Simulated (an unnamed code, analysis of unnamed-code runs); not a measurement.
**A hop of H in SrAl2S4 (Cccm), charge +1**

Aim: the barrier of one jump in SrAl2S4 (Cccm) at charge +1: H turning about S. The model is a cell of 56 host atoms with 1 H put in; H is the atom that moves.

Calculated with the unnamed code; plane-wave PAW DFT, HSE06; nudged elastic band between two relaxed defect structures at fixed charge in a uniform background.

## 1. Starting point

The cell holds 57 atoms: 8 Sr, 16 Al, 32 S and 1 H. Cell: a = 14.695 Å, b = 11.979 Å, c = 11.937 Å, α = 75.8°, β = 52.2°, γ = 52.0°. It derives from SrAl2S4 (space group Cccm). Nearest the centre at fractional (0.264, 0.736, 0.619): S26 at 0.61 Å, H57 at 1.20 Å, Al10 at 1.73 Å, Al13 at 2.45 Å, Sr6 at 3.00 Å, Sr2 at 3.00 Å, S30 at 3.07 Å, S29 at 3.17 Å. The cell carries charge +1.

The cell's shortest repeat is 11.8 Å.

## 2. Relaxation of the start point, charge +1

The ends come first: from an unrelaxed start the top is counted from too high an energy, and the barrier comes out too low. Small random displacements break the symmetry of the ideal sites, so that the defect can distort if it gains by it. The charge of +1 is set by the electron count, and a uniform background keeps the cell neutral.

File qp1.start/input.yaml:

```yaml
crystal:
  lattice:
    - [0.0, 10.36682946, 10.41564326]
    - [5.91708172, 0.0, 10.41564326]
    - [5.91708172, 10.36682946, 0.0]
  atoms:
    - { symbol: Sr, position: [0.375, 0.875, 0.125] }
    - { symbol: Sr, position: [0.375, 0.875, 0.625] }
    - { symbol: Sr, position: [0.875, 0.375, 0.125] }
    - { symbol: Sr, position: [0.875, 0.375, 0.625] }
    - { symbol: Sr, position: [0.125, 0.625, 0.375] }
    - { symbol: Sr, position: [0.125, 0.625, 0.875] }
    - { symbol: Sr, position: [0.625, 0.125, 0.375] }
    - { symbol: Sr, position: [0.625, 0.125, 0.875] }
    - { symbol: Al, position: [0.11864993, 0.88135007, 0.11983544] }
    - { symbol: Al, position: [0.11864993, 0.88135007, 0.61983544] }
    - { symbol: Al, position: [0.61864993, 0.38135007, 0.11983544] }
    - { symbol: Al, position: [0.61864993, 0.38135007, 0.61983544] }
    - { symbol: Al, position: [0.38135007, 0.61864993, 0.38016456] }
    - { symbol: Al, position: [0.38135007, 0.61864993, 0.88016456] }
    - { symbol: Al, position: [0.88135007, 0.11864993, 0.38016456] }
    - { symbol: Al, position: [0.88135007, 0.11864993, 0.88016456] }
    - { symbol: Al, position: [0.36983544, 0.13016456, 0.36864993] }
    - { symbol: Al, position: [0.36983544, 0.13016456, 0.86864993] }
    - { symbol: Al, position: [0.86983544, 0.63016456, 0.36864993] }
    - { symbol: Al, position: [0.86983544, 0.63016456, 0.86864993] }
    - { symbol: Al, position: [0.13016456, 0.36983544, 0.13135007] }
    - { symbol: Al, position: [0.13016456, 0.36983544, 0.63135007] }
    - { symbol: Al, position: [0.63016456, 0.86983544, 0.13135007] }
    - { symbol: Al, position: [0.63016456, 0.86983544, 0.63135007] }
    - { symbol: S, position: [0.32364609, 0.67635391, 0.09107748] }
    - { symbol: S, position: [0.32364609, 0.67635391, 0.59107748] }
    - { symbol: S, position: [0.82364609, 0.17635391, 0.09107748] }
    - { symbol: S, position: [0.82364609, 0.17635391, 0.59107748] }
    - { symbol: S, position: [0.17635391, 0.82364609, 0.40892252] }
    - { symbol: S, position: [0.17635391, 0.82364609, 0.90892252] }
    - { symbol: S, position: [0.67635391, 0.32364609, 0.40892252] }
    - { symbol: S, position: [0.67635391, 0.32364609, 0.90892252] }
    - { symbol: S, position: [0.34107748, 0.15892252, 0.07364609] }
    - { symbol: S, position: [0.34107748, 0.15892252, 0.57364609] }
    - { symbol: S, position: [0.84107748, 0.65892252, 0.07364609] }
    - { symbol: S, position: [0.84107748, 0.65892252, 0.57364609] }
    - { symbol: S, position: [0.15892252, 0.34107748, 0.42635391] }
    - { symbol: S, position: [0.15892252, 0.34107748, 0.92635391] }
    - { symbol: S, position: [0.65892252, 0.84107748, 0.42635391] }
    - { symbol: S, position: [0.65892252, 0.84107748, 0.92635391] }
    - { symbol: S, position: [0.41742774, 0.91742774, 0.33257226] }
    - { symbol: S, position: [0.41742774, 0.91742774, 0.83257226] }
    - { symbol: S, position: [0.91742774, 0.41742774, 0.33257226] }
    - { symbol: S, position: [0.91742774, 0.41742774, 0.83257226] }
    - { symbol: S, position: [0.08257226, 0.08257226, 0.16742774] }
    - { symbol: S, position: [0.08257226, 0.08257226, 0.66742774] }
    - { symbol: S, position: [0.58257226, 0.58257226, 0.16742774] }
    - { symbol: S, position: [0.58257226, 0.58257226, 0.66742774] }
    - { symbol: S, position: [0.08257226, 0.58257226, 0.16742774] }
    - { symbol: S, position: [0.08257226, 0.58257226, 0.66742774] }
    - { symbol: S, position: [0.58257226, 0.08257226, 0.16742774] }
    - { symbol: S, position: [0.58257226, 0.08257226, 0.66742774] }
    - { symbol: S, position: [0.41742774, 0.41742774, 0.33257226] }
    - { symbol: S, position: [0.41742774, 0.41742774, 0.83257226] }
    - { symbol: S, position: [0.91742774, 0.91742774, 0.33257226] }
    - { symbol: S, position: [0.91742774, 0.91742774, 0.83257226] }
    - { symbol: H, position: [0.263698, 0.736302, 0.719442] }
total_charge: 1
basis:
  ecutwfc: 420
  xc_grid: 2
hamiltonian:
  xc: hse06
kpoints:
  mp_grid: { grid: [1, 1, 1], shift: [0.25, 0.25, 0.25] }
scf:
  occupations: { method: fixed }
  max_iter: 100
output:
  forces: true
relax:
  f_tol: 0.02
  max_steps: 70
  random_displacement: { amplitude: 0.03, seed: 7009 }
```

Launch:

```bash
$ dft run input.yaml --threads 32 --pin off --max-ram 84787MiB --backend cuda --events-out ev --progress --plain --runs-dir out --max-vram 78GiB
```

The program printed:

```text
Warning: kpoints.mp_grid.shift: disabling space-group detection — at a shift other than 0 and half a step a hybrid functional's run that is held to the crystal's symmetry can end above its lowest stat [...]
[...]
exact exchange: scf.exx.singularity resolves to wigner_seitz, which cuts the screened interaction at the faces of the exchange supercell's Wigner-Seitz cell, so that each pair interacts once, at the s [...]
Engine: dft, aarch64-unknown-linux-gnu
[...]
Pseudopotential: Sr, paw, valence charge 10, recommended cutoff 420 eV (normal), Sr.paw
Pseudopotential: Al, paw, valence charge 3, recommended cutoff 420 eV (normal), Al.paw
Pseudopotential: S, paw, valence charge 6, recommended cutoff 420 eV (normal), S.paw
Pseudopotential: H, paw, valence charge 1, recommended cutoff 420 eV (normal), H.paw
Functional definition: HSE06
[...]
SCF 5 converged in 8 iterations: F = -65971.126149 eV  dr2 = 7.05e-6
[...]
relax step   2: F+E_penalty+E_count = -65971.12610354 eV  Δ(F+E_penalty+E_count) = -7.532e-1 eV  max|allowed force component| = 9.403e-1 eV/Å  Δτ_max = 0.1996 Å  (16 SCF iters, dr2 threshold 1.00e-4 e [...]
[... the SCF cycles and remarks between the steps are left out from here to the last step ...]
relax step   4: F+E_penalty+E_count = -65971.32770938 eV  Δ(F+E_penalty+E_count) = -3.976e-2 eV  max|allowed force component| = 7.994e-1 eV/Å  Δτ_max = 0.1993 Å  (16 SCF iters, dr2 threshold 1.13e-5 e [...]
[...]
hybrid outer 1: dexx = +2.567e-1 eV, tail = 1.07e-4 eV
[...]
relax step  10: F+E_penalty+E_count = -65971.88879081 eV  Δ(F+E_penalty+E_count) = -8.388e-2 eV  max|allowed force component| = 3.140e-1 eV/Å  Δτ_max = 0.2000 Å  (14 SCF iters, dr2 threshold 1.00e-4 e [...]
[...]
SCF 27 converged in 10 iterations: F = -65971.945912 eV  dr2 = 1.65e-6
[...]
hybrid outer 1: dexx = +1.219e-2 eV, tail = 3.53e-6 eV
[...]
SCF 38 converged in 2 iterations: F = -65971.945874 eV  dr2 = 7.95e-9
[...]
```

It took 50 s on 1 × NVIDIA GB200 with 32 threads of Arm Neoverse V2, shared host; peak memory 2.5 GiB.

Step by step:

```
step  energy less that of the first step (eV)  largest force component (eV/Å)
   1                                   0.0000                          2.4686
   2                                  -0.7532                          0.9403
   3                                  -0.9150                          0.3164
   4                                  -0.9548                          0.7994
   5                                  -1.0089                          0.7535
   6                                  -1.1254                          0.5386
   7                                  -1.2186                          0.7085
   8                                  -1.3298                          0.6997
   9                                  -1.4320                          0.5793
  10                                  -1.5158                          0.3140
  11                                  -1.5553                          0.2825
  12                                  -1.5698                          0.0933
  13                                  -1.5663                          0.3357
  14                                  -1.5726                          0.0224
  15                                  -1.5728                          0.0269
  16                                  -1.5729                          0.0119
```

Relaxation step 13 was tried and not accepted.

The atoms that moved most (Å, from the sites as typed, ahead of the random displacement, the mean shift of all atoms taken out):

```
atom      dx      dy      dz  length
 H57  -1.439   0.012  -0.749   1.622
 S26  -0.108  -0.094   0.305   0.337
 Sr6   0.264   0.061  -0.149   0.309
Al13  -0.101  -0.166   0.056   0.202
 Sr2   0.139   0.070   0.123   0.198
Al10   0.080  -0.112  -0.018   0.139
 S54   0.001  -0.124   0.044   0.131
 S47  -0.063  -0.096   0.022   0.117
```

Neighbours of H57 at the end:

```
atom  distance (Å)
 S26         1.350
 S54         2.799
 Sr6         2.816
Al13         2.939
Al12         3.050
 S31         3.100
Al10         3.288
 S30         3.331
```

This step gave:

- free energy: -65971.9459 eV
- r.m.s. move of the farther half of the atoms: 0.03977 Å
- largest move from the ideal geometry of this structure, a common shift of the far atoms taken out: 1.647 Å

The relaxation gained 1.573 eV and ended with a largest force component of 0.012 eV/Å.

## 3. Relaxation of the end point, charge +1

The end point is relaxed in the same cell and settings, so that the two energies compare. Atoms more than 3.2 Å from the middle of the hop start where the first relaxation left them, the nearer ones on or close to their ideal places, with small random displacements.

File qp1.end/input.yaml:

```yaml
crystal:
  lattice:
    - [0.0, 10.36682946, 10.41564326]
    - [5.91708172, 0.0, 10.41564326]
    - [5.91708172, 10.36682946, 0.0]
  atoms:
    - { symbol: Sr, position: [0.37558105, 0.87821701, 0.11935059] }
    - { symbol: Sr, position: [0.375, 0.875, 0.625] }
[... 3 atom lines left out ...]
    - { symbol: Sr, position: [0.125, 0.625, 0.875] }
[... 3 atom lines left out ...]
    - { symbol: Al, position: [0.11864993, 0.88135007, 0.61983544] }
[... 2 atom lines left out ...]
    - { symbol: Al, position: [0.38135007, 0.61864993, 0.38016456] }
[... 12 atom lines left out ...]
    - { symbol: S, position: [0.32364609, 0.67635391, 0.59107748] }
[... 2 atom lines left out ...]
    - { symbol: S, position: [0.17635391, 0.82364609, 0.40892252] }
    - { symbol: S, position: [0.17635391, 0.82364609, 0.90892252] }
[... 10 atom lines left out ...]
    - { symbol: S, position: [0.41459644, 0.91977013, 0.33496245] }
[... 4 atom lines left out ...]
    - { symbol: S, position: [0.08350736, 0.07888478, 0.66683514] }
[... 3 atom lines left out ...]
    - { symbol: S, position: [0.0838609, 0.5826846, 0.67164229] }
[... 5 atom lines left out ...]
    - { symbol: S, position: [0.91987639, 0.91492179, 0.83200405] }
    - { symbol: H, position: [0.264443, 0.735557, 0.517612] }
total_charge: 1
basis:
  ecutwfc: 420
  xc_grid: 2
hamiltonian:
  xc: hse06
kpoints:
  mp_grid: { grid: [1, 1, 1], shift: [0.25, 0.25, 0.25] }
scf:
  occupations: { method: fixed }
  max_iter: 100
output:
  forces: true
relax:
  f_tol: 0.02
  max_steps: 70
  random_displacement: { amplitude: 0.01, seed: 7009 }
```

The program printed:

```text
[...]
Crystal: 57 atoms, lattice volume = 1277.820 Å³
[...]
Bands: 217, of which v1, the nominal top of the filled ones, is band 160 counted from 1 (159 counted from 0)
[...]
k-points: 1
[...]
SCF 1 converged in 10 iterations: F = -65919.594113 eV  dr2 = 5.18e-8
[...]
hybrid outer 2: dexx = +1.281e-3 eV, tail = 9.38e-6 eV, Δε = 3.67e-2 eV (about 7.34e-4 eV left of the loop's levels), ΔF = 1.81e0 eV/Å (tail 1.65e-1)
[...]
relax step   7: F+E_penalty+E_count = -65971.31258228 eV  Δ(F+E_penalty+E_count) = -2.640e-1 eV  max|allowed force component| = 1.936e0 eV/Å  Δτ_max = 0.1953 Å  (11 SCF iters, dr2 threshold 1.00e-4 eV [...]
[...]
SCF 34 converged in 2 iterations: F = -65972.022452 eV  dr2 = 9.29e-8
[...]
relax step  16: F+E_penalty+E_count = -65972.02466247 eV  Δ(F+E_penalty+E_count) = -2.032e-3 eV  max|allowed force component| = 1.736e-1 eV/Å  Δτ_max = 0.0159 Å  (15 SCF iters, accepted)
[...]
hybrid outer 1: dexx = +5.038e-9 eV, tail = 8.58e-8 eV
[...]
```

Run time: 56 s. Hardware: 1 × NVIDIA GB200 with 32 threads; peak memory 2.4 GiB; 3.1 min of CPU time.

Relaxation path:

```
step  energy less that of the first step (eV)  largest force component (eV/Å)
   1                                   0.0000                          5.5010
   2                                  -1.1371                          1.9177
   3                                  -1.4051                          0.6318
   4                                  -1.5775                          0.8788
   5                                  -1.7876                          1.2683
   6                                  -2.0486                          1.6239
   7                                  -2.3126                          1.9358
   8                                  -2.6612                          1.6922
   9                                  -2.8345                          1.1326
  10                                  -2.9539                          0.6431
  11                                  -3.0106                          0.2861
  12                                  -3.0226                          0.1658
  13                                  -3.0224                          0.1388
  14                                  -3.0226                          0.1658
  15                                  -3.0224                          0.1388
  16                                  -3.0246                          0.1736
  17                                  -3.0257                          0.0182
  18                                  -3.0257                          0.0179
```

Relaxation steps 13, 15 were tried and not accepted.

The atoms that moved most (Å, from the sites as typed, ahead of the random displacement):

```
atom      dx      dy      dz  length
 H57   0.966   0.824   0.001   1.270
Al10   0.488  -1.129   0.000   1.230
 S26  -0.239   0.200   0.004   0.312
 S54  -0.018   0.185  -0.023   0.188
 S56   0.010  -0.163   0.041   0.168
 S46   0.012  -0.149  -0.009   0.150
 S28  -0.129   0.057   0.003   0.141
 S47   0.079   0.104  -0.034   0.135
```

Neighbours of H57 at the end:

```
atom  distance (Å)
 S26         1.349
Al10         2.600
Al13         2.699
 S46         2.892
 S56         2.894
 S30         2.926
 Sr6         3.040
 Sr2         3.040
 S29         3.100
```

Read from the output:

```yaml
free_energy: -65972.0257 eV
r_m_s_move_of_the_farther_half_of_the_atoms: 0.05490 Å
largest_move_from_the_ideal_geometry_of_this_structure_a_common_shift_of_the_far_atoms_taken_out: 1.289 Å
```

The relaxation gained 3.026 eV and ended with a largest force component of 0.018 eV/Å. The end lies 0.080 eV below the start.

(Continued in part 2 of 2.)

[Logs are printed without paths, hosts, clocks, repeated set-up lines and the standing remarks that a program may print on its own settings, such as how far it seeks lower states.]

[Hosts, paths, dates, database ids (printed as entryN), source tags and the programs' standing remarks are cut or masked in the printed files.]
